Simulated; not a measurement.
# Na_i (void) in MgO (Fm-3m), charge 0, part 2 of 2

One charge state (0) of a interstitial in MgO (Fm-3m), run in a cell of 54 host atoms with 1 Na put in.

Plane-wave PAW DFT, r2SCAN; relaxation and single points of a defect supercell.

So far: Starting point; Relaxation, r2SCAN.

### Step 3. Single point on the relaxed structure

Level of this step: plane-wave PAW DFT, r2SCAN; single point of a neutral defect supercell on the structure relaxed with r2SCAN; PAW set soft_1.

The relaxed structure is kept and the sampling changed to a 2×2×2 shifted mesh. This run also reports how far each state near the gap is spread, and the spin density at the nuclei.

The sampling is now a 2×2×2 shifted mesh.

File q0_M1.point/input.yaml:

```yaml
crystal:
  checkpoint: "../q0_M1.relax.run"
  host: checkpoint
basis:
  ecutwfc: 500
  xc_grid: 2
hamiltonian:
  xc: r2scan
  pseudopotentials: { kind: paw, paw: { folder: soft_1 } }
kpoints:
  mp_grid: { grid: [2, 2, 2], shift: [0.5, 0.5, 0.5] }
magnetization:
  spin_polarized: true
  initial_magnetization: 1
  spin_locking: { lock_magnetization: hard }
scf:
  occupations: { method: fermi_dirac, width: 0.01 }
  max_iter: 80
output:
  forces: true
  eigenvalues: true
  charged_corrections:
    epsilon: 3.24
    static_epsilon: 10.37
    defect_position: [0.25, 0.25, 0.916667]
  eigenstates: { localisation: true }
  populations: true
  efg: {}
  band_densities: [{ bands: [v1, v1] }, { bands: [c1, c1] }]
  write_density: true
  write_potential: true
  volumetric_format: npy
checkpoint:
  read: "../q0_M1.relax.run"
  write: "../q0_M1.point.run"
  compress: false
  write_wavefunctions: false
  write_every: 100000
```

Launch:

```sh
> dft run input.yaml --threads 4 --pin off --max-ram 7536MiB --backend cpu --events-out ev --progress --plain --runs-dir out
```

Numbers of over 12 decimals in the logs are rounded to 6 here.

The log of the run:

```text
[...]
crystal.checkpoint: the structure is that of <dir>, a `relax` run, at its step 7: its result, under r2scan at a charge of 0 e; 55 atoms read, 0 with a starting moment; crystal.structure_sha256 for this input is
[...]
Crystal: 55 atoms, lattice volume = 502.776 Å³
Basis set: ecut = 500 eV, 12675 PW (Γ), exchange–correlation on 144×144×144 points (8 copies of the dense FFT grid, shifted against one another)
Bands: 276, of which v1, the nominal top of the filled ones, is band 221 counted from 1 (220 counted from 0)
Symmetry: 1 space group operations
[...]
k-points: 4 of 8 (time reversal used)
[...]
Stability of the state it starts from, as read at its close in the collinear treatment: not read, because the mixer in use, unlike msr1, does not test its closes by its own steps (another_mixer); its run was given moments
Starting moments: Σ|m| = 1 μB on 55 of 55 sites; this step starts from the density that it was given
[...]
SCF iter  10: F=-68932.691215 eV  HF=-68932.691215 eV  |F-HF|=7.42e-10  |Δ(HF+E_count)|=   1.67e-8  Δρ=8.89e-7 (↑8.89e-7 ↓8.43e-7)  dr2=1.10e-8  dr2_τ=1.53e-10  dr2_m=1.13e-10  M=1.000 μB ∫|m|=1.017 μB  ethr=1.50e-11  ⟨swp⟩=6.0  Hψ=10188  notcnv=0
SCF 1 converged in 10 iterations: F = -68932.691215 eV  dr2 = 1.10e-8
[...]
this state was not tested for a lower state beside it, because the mixer in use, unlike msr1, does not test its closes by its own steps (another_mixer; see scf.mixing.algorithm and scf.lower_state_search)
SCF converged after 10 iterations
Magnetization: 1.0000 μB (221.0000 up, 220.0000 down)
Absolute magnetization: 1.0176 μB (∫|ρ↑−ρ↓|, with the PAW one-centre terms)
[...]
Per-site moments (μB) at R_I (Å): [(0.00399978, 0.842368), (0.015493, 0.804792), (0.00377787, 0.842517), [... 52 left out ...]
Free energy (F): -68932.691215 eV
[...]
Internal energy: -68932.691215 eV  (E = F + TS)
E sigma→0 (E₀):  -68932.691215 eV
Fermi energy:    14.407984 (↑ 15.144013, ↓ 10.958553) eV
[...]
--- Forces (eV/Å), atoms counted from 1 ---
  atom   1  Mg     0.00891147     0.00946080     0.03064482
  atom   2  O      0.05029444     0.05207912    -0.08647550
  [... 3 atoms left out ...]
  atom   6  O     -0.03192021    -0.02986767    -0.03044418
  atom   7  Mg    -0.01713189     0.02815447     0.02767444
  [... 4 atoms left out ...]
  atom  12  O      0.05169295    -0.08753072     0.05226340
  atom  13  Mg    -0.03784579     0.02734647    -0.00807340
  [... 5 atoms left out ...]
  atom  19  Mg     0.02878630    -0.01748533     0.02760345
  [... 4 atoms left out ...]
  atom  24  O     -0.08587584     0.04954490     0.04879162
  atom  25  Mg    -0.01997213    -0.02093581    -0.02049404
  [... 3 atoms left out ...]
  atom  29  Mg     0.02837037     0.02740551    -0.01654503
  [... 25 atoms left out ...]
  atom  55  Na    -0.01218752    -0.00757735    -0.00935601
  max |Σ_I F_I| component: 1.06e-2 eV/Å
--- PAW observables at the nuclei: V_zz in 10²¹ V/m², potentials from the cell's mean, atoms counted from 1 ---
  [... 2 lines on atoms farther from the defect left out ...]
  atom   2  O  V_zz =    -2.648495   η = 0.0310   by run symmetry: allowed
            electrostatic potential = -624.858786 V   contact ρ = 2154.679278 e/Å³   contact ρ_s (e/Å³): all electrons +1.278014, valence +1.237832
  [... 6 lines on atoms farther from the defect left out ...]
  atom   6  O  V_zz =    -2.537700   η = 0.0004   by run symmetry: allowed
[...]
atom   7  Mg V_zz =    +2.359487   η = 0.0119   by run symmetry: allowed
[...]
atom  12  O  V_zz =    -2.647002   η = 0.0311   by run symmetry: allowed
[...]
atom  13  Mg V_zz =    -0.597375   η = 0.0992   by run symmetry: allowed
[...]
atom  19  Mg V_zz =    +2.361141   η = 0.0120   by run symmetry: allowed
[...]
atom  24  O  V_zz =    -2.647590   η = 0.0315   by run symmetry: allowed
[...]
atom  25  Mg V_zz =    +2.404813   η = 0.0003   by run symmetry: allowed
[...]
atom  29  Mg V_zz =    +2.358896   η = 0.0123   by run symmetry: allowed
[...]
atom  55  Na V_zz =    +0.078774   η = 0.0644   by run symmetry: allowed
[...]
--- Band table (eV; the first three rows and the last of 8) ---
[...]
[... further k-points left out ...]
--- Löwdin populations: 55 sites ---
  site symbol       q [e]    m [muB]
     0     Mg      8.4483     0.0165
     1      O      7.4294     0.0207
  [... 3 atoms left out ...]
     5      O      7.4293     0.0207
     6     Mg      8.4662     0.0351
  [... 4 atoms left out ...]
    11      O      7.4294     0.0207
    12     Mg      8.4480     0.0162
  [... 5 atoms left out ...]
    18     Mg      8.4663     0.0353
  [... 4 atoms left out ...]
    23      O      7.4294     0.0207
    24     Mg      8.4681     0.0375
  [... 3 atoms left out ...]
    28     Mg      8.4663     0.0352
  [... 25 atoms left out ...]
    54     Na      8.3511     0.0680
  spilling = 0.008524 (of n_electrons = 441.000000)
--- Band densities, each state counted as filled ---
  window                                       electrons  max residual (eV)  cut levels
  bands: [v1, v1]                    1.000000 + 1.000000             1.5e-4           0
  bands: [c1, c1]                    1.000000 + 1.000000             1.6e-4           0
```

It took 2.6 min on 4 threads of Intel Xeon Platinum 8259CL at 2.50GHz (Skylake/Cascade Lake), shared host; peak memory 4 GiB.

Under r2SCAN at a 2×2×2 shifted mesh the largest force component on this structure is 0.09 eV/Å.

From eigenstates.tsv, first k-point; energies on the run's zero. The participation number counts the atoms that a state is spread over, of 55; bands count from 0.

```
spin  band  energy (eV)  occupation  participation  largest share on  share
down   214        7.474        1.00           14.2               O40   0.11
down   215        7.539        1.00           16.1                O6   0.14
down   216        7.612        1.00           27.1               O12   0.06
down   217        7.612        1.00           27.1               O40   0.06
down   218        7.899        1.00           25.3               O12   0.07
down   219        7.899        1.00           25.3               O40   0.07
down   220       14.011        0.00           53.4              Mg19   0.03
down   221       15.890        0.00           49.5              Mg25   0.03
down   222       16.551        0.00           45.7              Mg25   0.04
down   223       16.595        0.00           40.7              Mg19   0.06
down   224       16.595        0.00           40.7               Mg7   0.05
  up   215        7.511        1.00           16.5                O6   0.13
  up   216        7.582        1.00           27.3               O12   0.06
  up   217        7.582        1.00           27.2               O40   0.06
  up   218        7.869        1.00           25.5               O54   0.07
  up   219        7.869        1.00           25.4               O40   0.07
  up   220       13.912        1.00           52.9              Mg19   0.03
  up   221       15.789        0.00           48.4              Mg25   0.04
  up   222       16.445        0.00           45.4              Mg25   0.04
  up   223       16.485        0.00           39.3              Mg19   0.06
  up   224       16.486        0.00           39.4               Mg7   0.05
  up   225       16.639        0.00           49.3                O6   0.04
```

Löwdin populations of the atoms near the centre, and their excess over far atoms of the same element, which can also hold differences between inequivalent host sites (the log counts sites from 0):

```
atom  distance from the centre (Å)  electrons  excess
Na55                          0.00      8.351       -
 O12                          1.95      7.429  -0.004
  O2                          1.95      7.429  -0.004
  O6                          1.95      7.429  -0.004
 O24                          1.95      7.429  -0.004
 Mg7                          2.13      8.466   0.016
Mg29                          2.14      8.466   0.016
Mg25                          2.14      8.468   0.017
```

The atoms' spheres hold 0.45 of the 1 μB, none over 0.02 μB.

Isotropic hyperfine couplings from the contact spin densities (Fermi contact term with core polarisation, no dipolar part), the largest:

```
atom  isotope  distance from the centre (Å)  contact spin density (e/Å³)  A (MHz)
  O6      17O                          1.95                         1.29   -116.0
 O24      17O                          1.95                         1.28   -114.9
  O2      17O                          1.95                         1.28   -114.8
 O12      17O                          1.95                         1.28   -114.7
Na55     23Na                          0.00                        0.591    103.7
 O20      17O                          3.52                        0.950    -85.4
 O30      17O                          3.52                        0.950    -85.3
  O8      17O                          3.52                        0.950    -85.3
 O26      17O                          5.46                        0.925    -83.1
 O36      17O                          3.52                        0.880    -79.0
```

Spin density in the ac plane at fractional y = 0.250, through the centre, with atoms of Na within 0.45 Å of it.

Values in units of 1e-3 e/Å³, 13 rows by 16 columns, each cell a mean:
```
4.2 4.7 2.6 2.3 3.0 3.7 4.5 4.2 4.0 3.4 2.1 0.9 1.1 2.2 3.2 3.9
1.6 0.3 0.3 0.8 2.9 0.5 0.0 0.7 1.6 3.2 2.2 0.3 0.4 0.6 2.2 3.2
1.4 0.2 2.0 0.2 2.9 4.0 0.8 1.8 0.7 1.0 1.9 0.6 1.1 1.5 0.4 1.8
1.0 0.9 0.3 0.6 3.7 6.3 5.1 1.8 0.3 0.6 1.1 0.9 0.5 0.2 0.2 0.8
1.0 1.1 2.1 2.9 4.0 3.7 3.0 3.8 3.5 2.6 1.7 0.8 1.1 1.5 1.6 1.5
0.7 0.2 0.7 2.3 3.4 2.1 0.2 0.6 2.2 3.2 1.9 0.3 0.2 0.9 1.9 1.9
0.8 0.4 1.8 0.5 1.9 1.7 0.2 2.5 0.7 1.5 1.9 0.3 1.3 1.1 0.6 1.6
0.9 0.4 0.6 0.2 0.6 1.3 0.8 0.5 0.4 0.5 1.2 0.8 0.3 0.6 0.1 0.8
1.0 1.2 1.5 1.4 1.6 1.3 1.3 1.8 1.6 1.6 1.5 1.1 1.3 1.3 1.2 1.3
1.4 0.6 1.6 3.2 3.5 1.9 0.7 1.2 2.4 2.9 2.1 0.9 0.8 1.9 3.1 2.9
1.8 0.1 1.0 1.5 4.2 2.4 0.1 1.5 0.7 2.2 2.3 0.4 0.9 0.8 1.9 3.9
4.3 1.2 1.2 0.2 3.7 4.1 0.8 1.5 0.9 0.6 1.8 1.0 0.6 1.7 0.1 2.7
5.1 5.8 1.6 0.1 3.4 6.4 4.0 2.0 0.9 1.1 1.3 1.1 1.2 0.7 0.9 2.5
```
Columns run along a (8.9 Å), rows up along c (8.9 Å). Atoms in or near the plane, at fractional coordinates: Na at (0.25, 0.92).

Electrostatic potential energy in the ac plane at fractional y = 0.250, through the centre, with atoms of Na within 0.45 Å of it. With pseudopotentials it is smooth inside the atoms' cores, unlike the true potential.

Values in eV, 13 rows by 16 columns, each cell a mean:
```
  6   6  -1 -22 -19   0   5   7  10  11   8  -1   3   9  11   9
 12  10   8  -8 -21  -9   9   9  11  12  11  11   6   9  12  11
  7   6   0   9   4   3   9   4   3   9   6   8   2  -2   9   6
-16   1   9  11   7   0   3   9  10   8  -8 -13   5  10   9  -2
 -8  -4   8  12   9  -1  -8   4  11  11   4 -10   0   9  11   7
 10   8  10  12  11   9   6   6  10  11  11  10   8  10  12  11
 10   6  -4   9   9   9   9  -3   5   9   8  10   0   0  10   8
 -9   5   6   8   4  -9   1   6   6   7  -6  -5   7   6   9  -1
-15  -6   9  11   7 -10 -13   5  11  10  -3 -16   0  10  11   4
  8   6   9  12  11   9   5   8  11  12  10   6   6  10  11  11
 11   7   3  11  10  10   9   0   8  11  11  11   2   5  10  10
  4   9   6  10   8   0   3   1   3   8   0   3   5   1   6   0
 -7   4   6   2   5  -2  -8   4  10   8  -8 -18   2  10   8  -3
```
Columns run along a (8.9 Å; values clipped at the 3rd and 97th percentile), rows up along c (8.9 Å). Atoms in or near the plane, at fractional coordinates: Na at (0.25, 0.92).

Valence density in the ac plane at fractional y = 0.250, through the centre, with atoms of Na within 0.45 Å of it. It is the smooth field of the valence electrons, not physical close to the nuclei.

Ten steps, logarithmic in the rise over the least value, from '0' (0 e/Å³) to '9' (20 e/Å³), each cell a mean:
```
0001477410000000022100000
0111389831110000011110000
1222269851222100012321000
1233225531233210012443100
0234321111234320012444210
1123321000123321111243211
4212221000012221342122212
4410110012100110243101101
1210000012200000012100000
0111000001110000011100000
1222100001222100012321000
1234310001343210012443100
0234431001344310012444210
1123431111234321111243211
4311221233112221342122212
4410110134200110243101101
1210000002100000012100000
1121000001110000011110000
1233200001232100012321000
1234310001344210013442100
0134421001344320012444210
0112321011234321111243211
2001111012112211342122212
2000232001100110243101101
```
Columns run along a (8.9 Å), rows up along c (8.9 Å). Atoms in or near the plane, at fractional coordinates: Na at (0.25, 0.92).

From the caveats of place-levels on the r2SCAN run of this state at a 2×2×2 shifted mesh, each cut to its opening words:

- charge 0 (1 μB): a band-filling correction moves a carrier to the host's band edge, which changes its energy by -0.673 eV
- charge 0 (1 μB): its moments are held at its close (magnetization.spin_locking), by a field of 0.397 eV a Bohr magneton, and its energy and levels are of the state that this [...]
- charge 0 (1 μB): flagged: stability check not made

### Step 4. Outcome

```json
{
  "charge": "0",
  "total moment": "1.00 μB, locked in the input",
  "energy gained in the first finished relaxation of this state as set up": "4.49 eV, from the start as set up",
  "largest displacement from the places given at the start": "0.32 Å",
  "neighbours of Na55": "O 1.95, O 1.95, O 1.95, O 1.95, Mg 2.14, Mg 2.14, Mg 2.14, Mg 2.14 Å",
  "states at the filling edge": "highest filled above lowest empty"
}
```

What this shows: At charge 0 the cell relaxes by 4.49 eV from its start (a figure that depends in part on that start) in its first finished relaxation; after the last one (r2SCAN) atoms stand up to 0.32 Å from the places given at the start. place-levels (r2SCAN) holds charge 0 at 1 μB, and puts (+1/0) at 5.72 eV (with band filling) above the valence top, with a gap of 5.68 eV. The energy fell by 4.493 eV from the randomly displaced start; against the sites as typed, Mg25 ends farthest off, by 0.32 Å, once the mean shift is taken out. Under r2SCAN at a 2×2×2 shifted mesh, the highest filled level lies above the lowest empty one, over k-points or spin channels, under a smearing of 0.01 eV. Under r2SCAN at a 2×2×2 shifted mesh, the place-levels run that reads this state adds a band-filling term of -0.67 eV, which it does where it finds carriers beyond a band edge of the host. Under r2SCAN the spin or a carrier reads as spread out; as far as it is, those hyperfine couplings shrink as the cell grows and aren't those of a centre alone. Keep in mind: the images are only 8.9 Å apart; r2SCAN makes the gap too small and tends to spread out bound carriers.

[Logs are printed without paths, hosts, clocks, repeated set-up lines and the standing remarks that a program may print on its own settings, such as how far it seeks lower states.]

[Hosts, paths, dates, database ids (printed as entryN), source tags and the programs' standing remarks are cut or masked in the printed files.]

[A defect's name tells the site on which it was built; relaxed atoms can leave that site.]

[For some hosts the program warned that the k-mesh of the response run may be too coarse for force constants and the static dielectric constant; such warnings are not shown here.]
